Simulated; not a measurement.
# Charge state 0 of P_O in Al2O3 (R-3c), part 2 of 2

How does the lattice of Al2O3 (R-3c) respond to P_O at charge 0, and which states lie at the filling edge? The model is a cell of 80 host atoms with 1 O taken out and 1 P put in.

Plane-wave PAW DFT, PBEsol; relaxation and single points of a defect supercell.

So far: The starting structure; Relaxing the atoms, PBEsol.

**3. Single point**

Level of this step: plane-wave PAW DFT, PBEsol; single point of a neutral defect supercell on the structure relaxed with PBEsol.

This run also reports how far each state near the gap is spread, and the spin density at the nuclei.

Input file q0_M1.point/input.yaml:

```yaml
crystal:
  checkpoint: "../q0_M1.relax.run"
  host: checkpoint
basis:
  ecutwfc: 420
  xc_grid: 2
hamiltonian:
  xc: pbesol
kpoints:
  mp_grid: { grid: [1, 1, 1], shift: [0.25, 0.25, 0.25] }
magnetization:
  spin_polarized: true
  initial_magnetization: 1
  spin_locking: { lock_magnetization: hard }
scf:
  occupations: { method: fixed }
  max_iter: 100
output:
  forces: true
  eigenvalues: true
  charged_corrections:
    epsilon: [3.3, 3.3, 3.26]
    static_epsilon: [9.72, 9.72, 11.81]
    defect_position: [0.625, 0.278073, 0.471927]
  eigenstates: { localisation: true }
  populations: true
  efg: {}
  band_densities: [{ bands: [v1, v1] }, { bands: [c1, c1] }]
  write_density: true
  write_potential: true
  volumetric_format: npy
  elf: true
checkpoint:
  read: "../q0_M1.relax.run"
  write: "../q0_M1.point.run"
  compress: false
  write_wavefunctions: false
  write_every: 100000
```

Started as:

```console
dft run input.yaml --threads 2 --pin off --max-ram 3768MiB --backend cpu --events-out ev --progress --plain --runs-dir out
```

Numbers of over 12 decimals in the logs are rounded to 6 here.

What it wrote:

```text
[...]
crystal.checkpoint: the structure is that of <dir>, a `relax` run, at its step 5: its result, under pbesol at a charge of 0 e; 80 atoms read, 0 with a starting moment; crystal.structure_sha256 for this input is
[...]
Crystal: 80 atoms, lattice volume = 684.980 Å³
Basis set: ecut = 420 eV, 13367 PW (Γ), exchange–correlation on 144×144×144 points (8 copies of the dense FFT grid, shifted against one another)
Bands: 272, of which v1, the nominal top of the filled ones, is band 192 counted from 1 (191 counted from 0)
Symmetry: 1 space group operations
[...]
k-points: 1
[...]
Stability of the state it starts from, as read at its close in the collinear treatment: not read negative (Ritz values of 1 − χ₀K, real part plus size of imaginary part, from 1.1 to 1.5, by its mixing steps under no symmetry); [...]
Starting moments: Σ|m| = 1 μB on 80 of 80 sites; this step starts from the density that it was given
[...]
SCF iter   1: F=—  HF=-44001.548770 eV  |F-HF|=—  |Δ(HF+E_count)|=         —  Δρ=1.21e-6 (↑1.21e-6 ↓1.20e-6)  dr2=2.55e-8  dr2_m=3.63e-10  M=1.000 μB ∫|m|=1.078 μB  β_m=0.30  ethr=2.09e-11  ⟨swp⟩=4.0  Hψ=1286  notcnv=0
[...]
SCF iter   2: F=-44001.548770 eV  HF=-44001.548770 eV  |F-HF|=9.82e-10  |Δ(HF+E_count)|=   3.50e-9  Δρ=6.41e-7 (↑6.26e-7 ↓6.41e-7)  dr2=6.98e-9  dr2_m=2.33e-10  M=1.000 μB ∫|m|=1.078 μB  ethr=6.66e-12  ⟨swp⟩=6.5  Hψ=2344  notcnv=0
SCF 1 converged in 2 iterations: F = -44001.548770 eV  dr2 = 6.98e-9
[...]
SCF converged after 2 iterations
[...]
Magnetization: 1.0000 μB (192.0000 up, 191.0000 down)
Absolute magnetization: 1.0815 μB (∫|ρ↑−ρ↓|, with the PAW one-centre terms)
[...]
Per-site moments (μB) at R_I (Å): [(5.2570090019097075e-5, 0.756558), (-0.000852241, 0.736148), (-8.414956636615355e-6, 0.765353), [... 77 left out ...]
Free energy (F): -44001.548770 eV
[...]
Internal energy: -44001.548770 eV  (E = F + TS)
E sigma→0 (E₀):  -44001.548770 eV
Fermi energy:    9.915222 (↑ 9.915222, ↓ 9.805684) eV
[...]
--- Forces (eV/Å), atoms counted from 1 ---
  atom   1  Al     0.00127702    -0.00047190    -0.00598377
  atom   2  Al     0.00232441     0.00454550     0.01058832
  [... 13 atoms left out ...]
  atom  16  O     -0.00419029    -0.00688851    -0.00316763
  [... 24 atoms left out ...]
  atom  41  Al     0.00089550     0.00474777    -0.01484251
  [... 3 atoms left out ...]
  atom  45  O      0.00032741    -0.00511562    -0.00161102
  [... 3 atoms left out ...]
  atom  49  P     -0.00727188     0.01069290     0.00173726
  [... 3 atoms left out ...]
  atom  53  Al     0.00480157    -0.00030241    -0.00009464
  atom  54  Al     0.00072834    -0.00198497    -0.00159663
  [... 2 atoms left out ...]
  atom  57  O      0.00083533    -0.00569995     0.00082744
  atom  58  O      0.00034553     0.00350792    -0.00141315
  [... 21 atoms left out ...]
  atom  80  O      0.00751671     0.00213024     0.00304377
  max |Σ_I F_I| component: 3.67e-6 eV/Å
--- PAW observables at the nuclei: V_zz in 10²¹ V/m², potentials from the cell's mean, atoms counted from 1 ---
  [... 2 lines on atoms farther from the defect left out ...]
  atom   2  Al V_zz =    -4.732578   η = 0.3040   by run symmetry: allowed
            electrostatic potential = -1232.716024 V   contact ρ = 10038.811295 e/Å³   contact ρ_s (e/Å³): all electrons -0.111995, valence -0.112190
  [... 26 lines on atoms farther from the defect left out ...]
  atom  16  O  V_zz =    +3.487088   η = 0.5843   by run symmetry: allowed
[...]
atom  41  Al V_zz =    -4.731366   η = 0.3013   by run symmetry: allowed
[...]
atom  45  O  V_zz =    -3.195889   η = 0.6030   by run symmetry: allowed
[...]
atom  49  P  V_zz =   +19.284032   η = 0.0402   by run symmetry: allowed
[...]
atom  53  Al V_zz =    -3.015232   η = 0.2749   by run symmetry: allowed
[...]
atom  54  Al V_zz =    -3.003219   η = 0.2791   by run symmetry: allowed
[...]
atom  57  O  V_zz =    -3.196992   η = 0.6037   by run symmetry: allowed
[...]
atom  58  O  V_zz =    -3.429250   η = 0.7839   by run symmetry: allowed
[...]
atom  80  O  V_zz =    +3.486375   η = 0.5826   by run symmetry: allowed
[...]
--- Band table (eV) ---
[...]
--- Löwdin populations: 80 sites ---
  site symbol       q [e]    m [muB]
     0     Al      1.7285    -0.0003
     1     Al      1.8962    -0.0019
  [... 13 atoms left out ...]
    15      O      6.7860     0.0027
  [... 24 atoms left out ...]
    40     Al      1.8963    -0.0018
  [... 3 atoms left out ...]
    44      O      6.7611     0.0540
  [... 3 atoms left out ...]
    48      P      5.1953     0.6859
  [... 3 atoms left out ...]
    52     Al      1.8403     0.0270
    53     Al      1.8401     0.0272
  [... 2 atoms left out ...]
    56      O      6.7611     0.0541
    57      O      6.7831     0.0104
  [... 21 atoms left out ...]
    79      O      6.7861     0.0026
  spilling = 0.008245 (of n_electrons = 383.000000)
--- Band densities, each state counted as filled ---
  window                                       electrons  max residual (eV)  cut levels
  bands: [v1, v1]                    1.000000 + 1.000000             1.8e-5           0
  bands: [c1, c1]                    1.000000 + 1.000000             7.0e-5           0
```

Run time: 52 s. Hardware: 2 threads of Arm Neoverse V2, shared host; peak memory 2 GiB; 1.7 min of CPU time.

From eigenstates.tsv, first k-point; energies on the run's zero. The participation number counts the atoms that a state is spread over, of 80; bands count from 0.

| spin | band | energy (eV) | occupation | participation | largest share on | share |
| --- | --- | --- | --- | --- | --- | --- |
| down | 185 | 7.451 | 1.00 | 37.8 | O47 | 0.05 |
| down | 186 | 7.535 | 1.00 | 27.5 | O58 | 0.08 |
| down | 187 | 7.573 | 1.00 | 41.2 | O18 | 0.04 |
| down | 188 | 7.618 | 1.00 | 39.5 | O16 | 0.06 |
| down | 189 | 9.341 | 1.00 | 5.6 | P49 | 0.39 |
| down | 190 | 9.806 | 1.00 | 5.0 | P49 | 0.42 |
| down | 191 | 10.847 | 0.00 | 3.5 | P49 | 0.52 |
| down | 192 | 14.158 | 0.00 | 78.3 | O38 | 0.02 |
| down | 193 | 15.579 | 0.00 | 77.3 | O38 | 0.02 |
| down | 194 | 16.117 | 0.00 | 18.3 | P49 | 0.15 |
| down | 195 | 16.294 | 0.00 | 23.9 | P49 | 0.14 |
| up | 186 | 7.523 | 1.00 | 27.0 | O18 | 0.08 |
| up | 187 | 7.566 | 1.00 | 41.2 | O40 | 0.04 |
| up | 188 | 7.609 | 1.00 | 39.3 | O16 | 0.07 |
| up | 189 | 9.173 | 1.00 | 5.8 | P49 | 0.38 |
| up | 190 | 9.602 | 1.00 | 5.2 | P49 | 0.41 |
| up | 191 | 9.915 | 1.00 | 3.6 | P49 | 0.51 |
| up | 192 | 14.147 | 0.00 | 78.3 | O38 | 0.02 |
| up | 193 | 15.561 | 0.00 | 77.1 | O38 | 0.02 |
| up | 194 | 15.983 | 0.00 | 15.8 | P49 | 0.17 |
| up | 195 | 16.195 | 0.00 | 21.4 | P49 | 0.15 |
| up | 196 | 16.356 | 0.00 | 38.1 | P49 | 0.10 |

Under PBEsol at one point at (¼, ¼, ¼), the highest filled state is spin up, spread over 4 of 80 atoms, and the lowest empty one, 0.93 eV above it, is spin down, spread over 4 of 80 atoms.

Löwdin populations of the atoms near the centre, and their excess over far atoms of the same element, which can also hold differences between inequivalent host sites (the log counts sites from 0):

| atom | distance from the centre (Å) | electrons | excess |
| --- | --- | --- | --- |
| P49 | 0.18 | 5.195 | - |
| Al54 | 2.10 | 1.840 | 0.109 |
| Al53 | 2.10 | 1.840 | 0.109 |
| Al41 | 2.19 | 1.896 | 0.165 |
| Al2 | 2.20 | 1.896 | 0.165 |
| O80 | 2.62 | 6.786 | 0.005 |
| O16 | 2.62 | 6.786 | 0.005 |
| O57 | 2.71 | 6.761 | -0.020 |

The largest moments in the atoms' spheres: P49 0.28, O57 0.05, O45 0.05, O47 0.02, O65 0.02, O46 0.01 μB.

Contact couplings A = (2/3) μ0 ge μB gN μN ρs / (2S h), for each element's most abundant magnetic isotope:

| atom | isotope | distance from the centre (Å) | contact spin density (e/Å³) | A (MHz) |
| --- | --- | --- | --- | --- |
| P49 | 31P | 0.18 | 0.349 | 93.7 |
| Al54 | 27Al | 2.10 | 0.340 | 58.8 |
| Al53 | 27Al | 2.10 | 0.337 | 58.2 |
| O57 | 17O | 2.71 | 0.443 | -39.8 |
| O45 | 17O | 2.71 | 0.443 | -39.8 |
| Al2 | 27Al | 2.20 | -0.112 | -19.3 |
| Al41 | 27Al | 2.19 | -0.112 | -19.3 |
| Al61 | 27Al | 4.68 | 0.0858 | 14.8 |
| Al12 | 27Al | 4.68 | 0.0857 | 14.8 |
| O47 | 17O | 2.84 | 0.0980 | -8.8 |

Spin density in the bc plane at fractional x = 0.625, through the centre, with atoms of Al and P and O within 0.45 Å of it.

Ten even steps from '0' (0.00 e/Å³) to '9' (0.23 e/Å³), each cell a mean:
```
00000000000000000000000000000
00000000000000000000000000000
00000000000000000000000000000
00000000000000000000000000000
00000000000000000000000000000
00000000000000000000000000000
00000000000000000000000000000
00000000000000000000000000000
00000011000000000000000000000
00000013310000000000000000000
00011004752000000000000000000
00013311696200000000000000000
00002574158510000000000000000
00000379502320000000000000000
00000036730010000000000000000
00000001331000000000000000000
00000000010000000000000000000
00000000000000000000000000000
00000000000000000000000000000
00000000000000000000000000000
00000000000000000000000000000
00000000000000000000000000000
00000000000000000000000000000
00000000000000000000000000000
```
Columns run along b (10.3 Å), rows up along c (10.3 Å). Atoms in or near the plane, at fractional coordinates: Al at (0.07, 0.08), Al at (0.18, 0.18), P at (0.30, 0.45), O at (0.28, 0.97), Al at (0.57, 0.07), Al at (0.68, 0.18), O at (0.78, 0.47), Al at (0.57, 0.57), Al at (0.67, 0.68), O at (0.78, 0.97).

Electrostatic potential energy in the bc plane at fractional x = 0.625, through the centre, with atoms of Al and P and O within 0.45 Å of it. With pseudopotentials it is smooth inside the atoms' cores, unlike the true potential.

Values in eV, 13 rows by 16 columns, each cell a mean:
```
  8   2   4   1 -26 -15  12  13   8   1   4   2 -26 -15  12  13
 12   9  11  12  10   6  11  13  12   8  11  13  10   5  12  13
 12   5   1   7  13  13  12  12  11   6   1   8  13  13  13  13
 11   5  -6  -6   5   8  12  11  11   3  -6  -5   4  10  12  11
  0   6   4  -4   1   8   9   2  -1   4   0  -5  -4   8   9   2
 -7  -5   6   2   1  10  12   2  -5  -5   3   1   2  11  12   2
  3  -2   3 -12 -30 -16   9  11   1  -5   0  -9 -28  -4  13  12
  9   7  10   6 -20 -30  -4  12  12   8   9  11  -7  -9  11  13
 12   9   9  12  10   3   7  12  13  10   9  12  13  12  12  12
 11   3  -6  -2   9  13  13  13  12   4  -5  -1  10  12  13  12
  6   6  -4  -4  -3   9  11   8   7   6  -4  -4  -2   6  10   7
 -6  -2   5   0   0   9  11   0  -6  -2   5   0   0   9  10   0
 -4  -5  -1  -8 -13   8  13   8  -4  -5   0  -7 -13   8  13   8
```
Columns run along b (10.3 Å; values clipped at the 3rd and 97th percentile), rows up along c (10.3 Å). Atoms in or near the plane, at fractional coordinates: Al at (0.07, 0.08), Al at (0.18, 0.18), P at (0.30, 0.45), O at (0.28, 0.97), Al at (0.57, 0.07), Al at (0.68, 0.18), O at (0.78, 0.47), Al at (0.57, 0.57), Al at (0.67, 0.68), O at (0.78, 0.97).

ELF in the bc plane at fractional x = 0.625, through the centre, with atoms of Al and P and O within 0.45 Å of it. It is the smooth field of the valence electrons, not physical close to the nuclei.

Ten even steps from '0' (0.01) to '9' (0.90), each cell a mean:
```
78731686477302688514884585114
68862158788511588841378787303
36763014688510257862025787300
02454100133210024663000233100
01122112210000001232111100000
01110025653000001110136631000
11120027887310111210048875101
21111003788631111110015887411
11113443357752122111111466531
00135898522342000113564123320
10048999962111000026898620011
65238996576201342027987862013
88734883015621477513884585115
78862476103751368741378787303
47874136657872146762025787301
13565102468873013553000233200
01233101123431001232111100000
01110013431000001110135641000
11220005775200001210038875201
21111002787531111110005887521
12111111356652111111101477641
00012465213332000112564223331
00004789730011000026898620011
54104887884001442017987862013
```
Columns run along b (10.3 Å), rows up along c (10.3 Å). Atoms in or near the plane, at fractional coordinates: Al at (0.07, 0.08), Al at (0.18, 0.18), P at (0.30, 0.45), O at (0.28, 0.97), Al at (0.57, 0.07), Al at (0.68, 0.18), O at (0.78, 0.47), Al at (0.57, 0.57), Al at (0.67, 0.68), O at (0.78, 0.97).

**4. Outcome**

```json
{"charge": "0", "total moment": "1.00 μB, locked in the input", "energy gained in the first finished relaxation of this state as set up": "8.58 eV, from the randomly displaced start", "largest displacement from the ideal sites": "0.33 Å", "neighbours of P49": "Al 2.11, Al 2.11, Al 2.23, Al 2.24, O 2.73, O 2.73, O 2.76, O 2.76, O 2.77, O 2.78, O 2.78, O 2.78 Å", "move of P49 off its site": "0.18 Å", "highest filled state at the first k-point": "spin up, spread over 4 of 80 atoms", "lowest empty state at the first k-point": "0.93 eV above it, spin down, spread over 4 of 80 atoms", "largest contact hyperfine coupling": "94 MHz (31P, P49)"}
```

**Reading.** At charge 0 the cell relaxes by 8.58 eV from its start (a figure that depends in part on that start) in its first finished relaxation; after the last one (PBEsol) atoms stand up to 0.33 Å from the ideal sites; at the first k-point the highest filled state is spread over 4 of 80 atoms and the lowest empty one lies 0.93 eV above it. place-levels (PBEsol) holds charge 0 at 1 μB, and puts (0/−1) at 3.29 eV above the valence top, with a gap of 6.03 eV. The energy fell by 8.579 eV from the randomly displaced start; against the sites as typed, Al2 ends farthest off, by 0.33 Å, once the mean shift is taken out. Keep in mind: one k-point off the zone centre stands for the whole zone; PBEsol makes the gap too small and tends to spread out bound carriers.

[Logs are printed without paths, hosts, clocks, repeated set-up lines and the standing remarks that a program may print on its own settings, such as how far it seeks lower states.]

[Hosts, paths, dates, database ids (printed as entryN), source tags and the programs' standing remarks are cut or masked in the printed files.]

[A defect's name tells the site on which it was built; relaxed atoms can leave that site.]

[For some hosts the program warned that the k-mesh of the response run may be too coarse for force constants and the static dielectric constant; such warnings are not shown here.]
